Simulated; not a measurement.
# HfO2 (P2_1/c): energy less the reference against volume, fitted and tested on a withheld row

System: HfO2 (P2_1/c), 8 O and 4 Hf in the cell. From the study “HfO2 (P2_1/c): zone-centre modes under pressure”.

Method: DFT LDA, scalar-relativistic, plane waves, PAW; PAW set soft_1. Settings shared by all rows: cutoff 420 eV, 4×4×4 k-mesh. Spin-orbit coupling is left out, which can matter for the heavy elements here. The PAW files were made for PBE; the program adapts parts of them to the functional of the run, but their partial waves stay those of PBE, an approximation that was not tested in this session. Only the zone centre was solved, so an instability at another wavevector cannot show here.

Each row is one cell with its response, relaxed at fixed volume as far as symmetry leaves anything free; energies are extrapolated to zero smearing, and E0 is that at rest; the axis is the Cartesian z axis of the cell; shape and atoms are relaxed in each cell where symmetry leaves them free.

Computed values, one withheld:

| volume (Å³/atom) | energy less the reference (meV/atom) |
| --- | --- |
| 10.01 | 62.29 |
| 10.233 | 39.40 |
| 10.455 | ? |
| 10.678 | 9.84 |
| 10.9 | 2.51 |
| 11.011 | 0.62 |
| 11.122 | 0.00 |
| 11.345 | 2.69 |
| 11.567 | 10.81 |
| 11.79 | 24.27 |

Choose a law, fit it, and give the withheld energy less the reference (volume = 10.455 Å³/atom).

**Law.** Energy against volume follows the Birch–Murnaghan form, which is a polynomial in the Eulerian strain: third order, a cubic in t = (V/11.011)^(−2/3) − 1. In symbols, E = c0 + c1 t + c2 t² + c3 t³, with energy less the reference in meV/atom.

**Fit.** Least squares on 9 rows gives c0 = 0.51255, c1 = 169.114, c2 = 14086.4 and c3 = -35886.6.

| volume (Å³/atom) | t | computed | fit | computed − fit |
| --- | --- | --- | --- | --- |
| 10.01 | 0.065602 | 62.29 | 62.098 | 0.192 |
| 10.233 | 0.050064 | 39.40 | 39.782 | -0.382 |
| 10.678 | 0.020684 | 9.84 | 9.719 | 0.121 |
| 10.9 | 0.0067775 | 2.51 | 2.295 | 0.215 |
| 11.011 | 0 | 0.62 | 0.513 | 0.107 |
| 11.122 | -0.0066646 | 0.00 | 0.022 | -0.022 |
| 11.345 | -0.019724 | 2.69 | 2.933 | -0.243 |
| 11.567 | -0.032308 | 10.81 | 10.962 | -0.152 |
| 11.79 | -0.044549 | 24.27 | 24.107 | 0.163 |

The slope vanishes at t = -0.005871, so the minimum lies at V = 11.011 × (1 + t)^(−3/2) = 11.11 Å³/atom. There B = V d²E/dV² = (4/9)(1 + t)² (d²E/dt²) / V = 186 GPa.

**Prediction.** At volume = 10.455 Å³/atom, t = 0.035146, so the law predicts 22.299 meV/atom. The computed value is 22.02 meV/atom, 0.279 below the prediction. The row lies between fitted rows, so this is an interpolation. The miss is 1.4 times the rms residual of the fit, 0.201.

Wall times in the study that this comes from, which may hold more runs than are used here (LDA, HfO2, 12 atoms, k-mesh 4×4×4, cutoff 420 eV), all on 8 threads of Arm Neoverse N1, shared host:

| run | runs | wall time |
| --- | --- | --- |
| cell relaxation | 11 | 48 s to 1.8 min each |
| DFPT phonons | 10 | 5.4 to 6.1 min each |

[Hosts, paths, dates, database ids (printed as entryN), source tags and the programs' standing remarks are cut or masked in the printed files.]
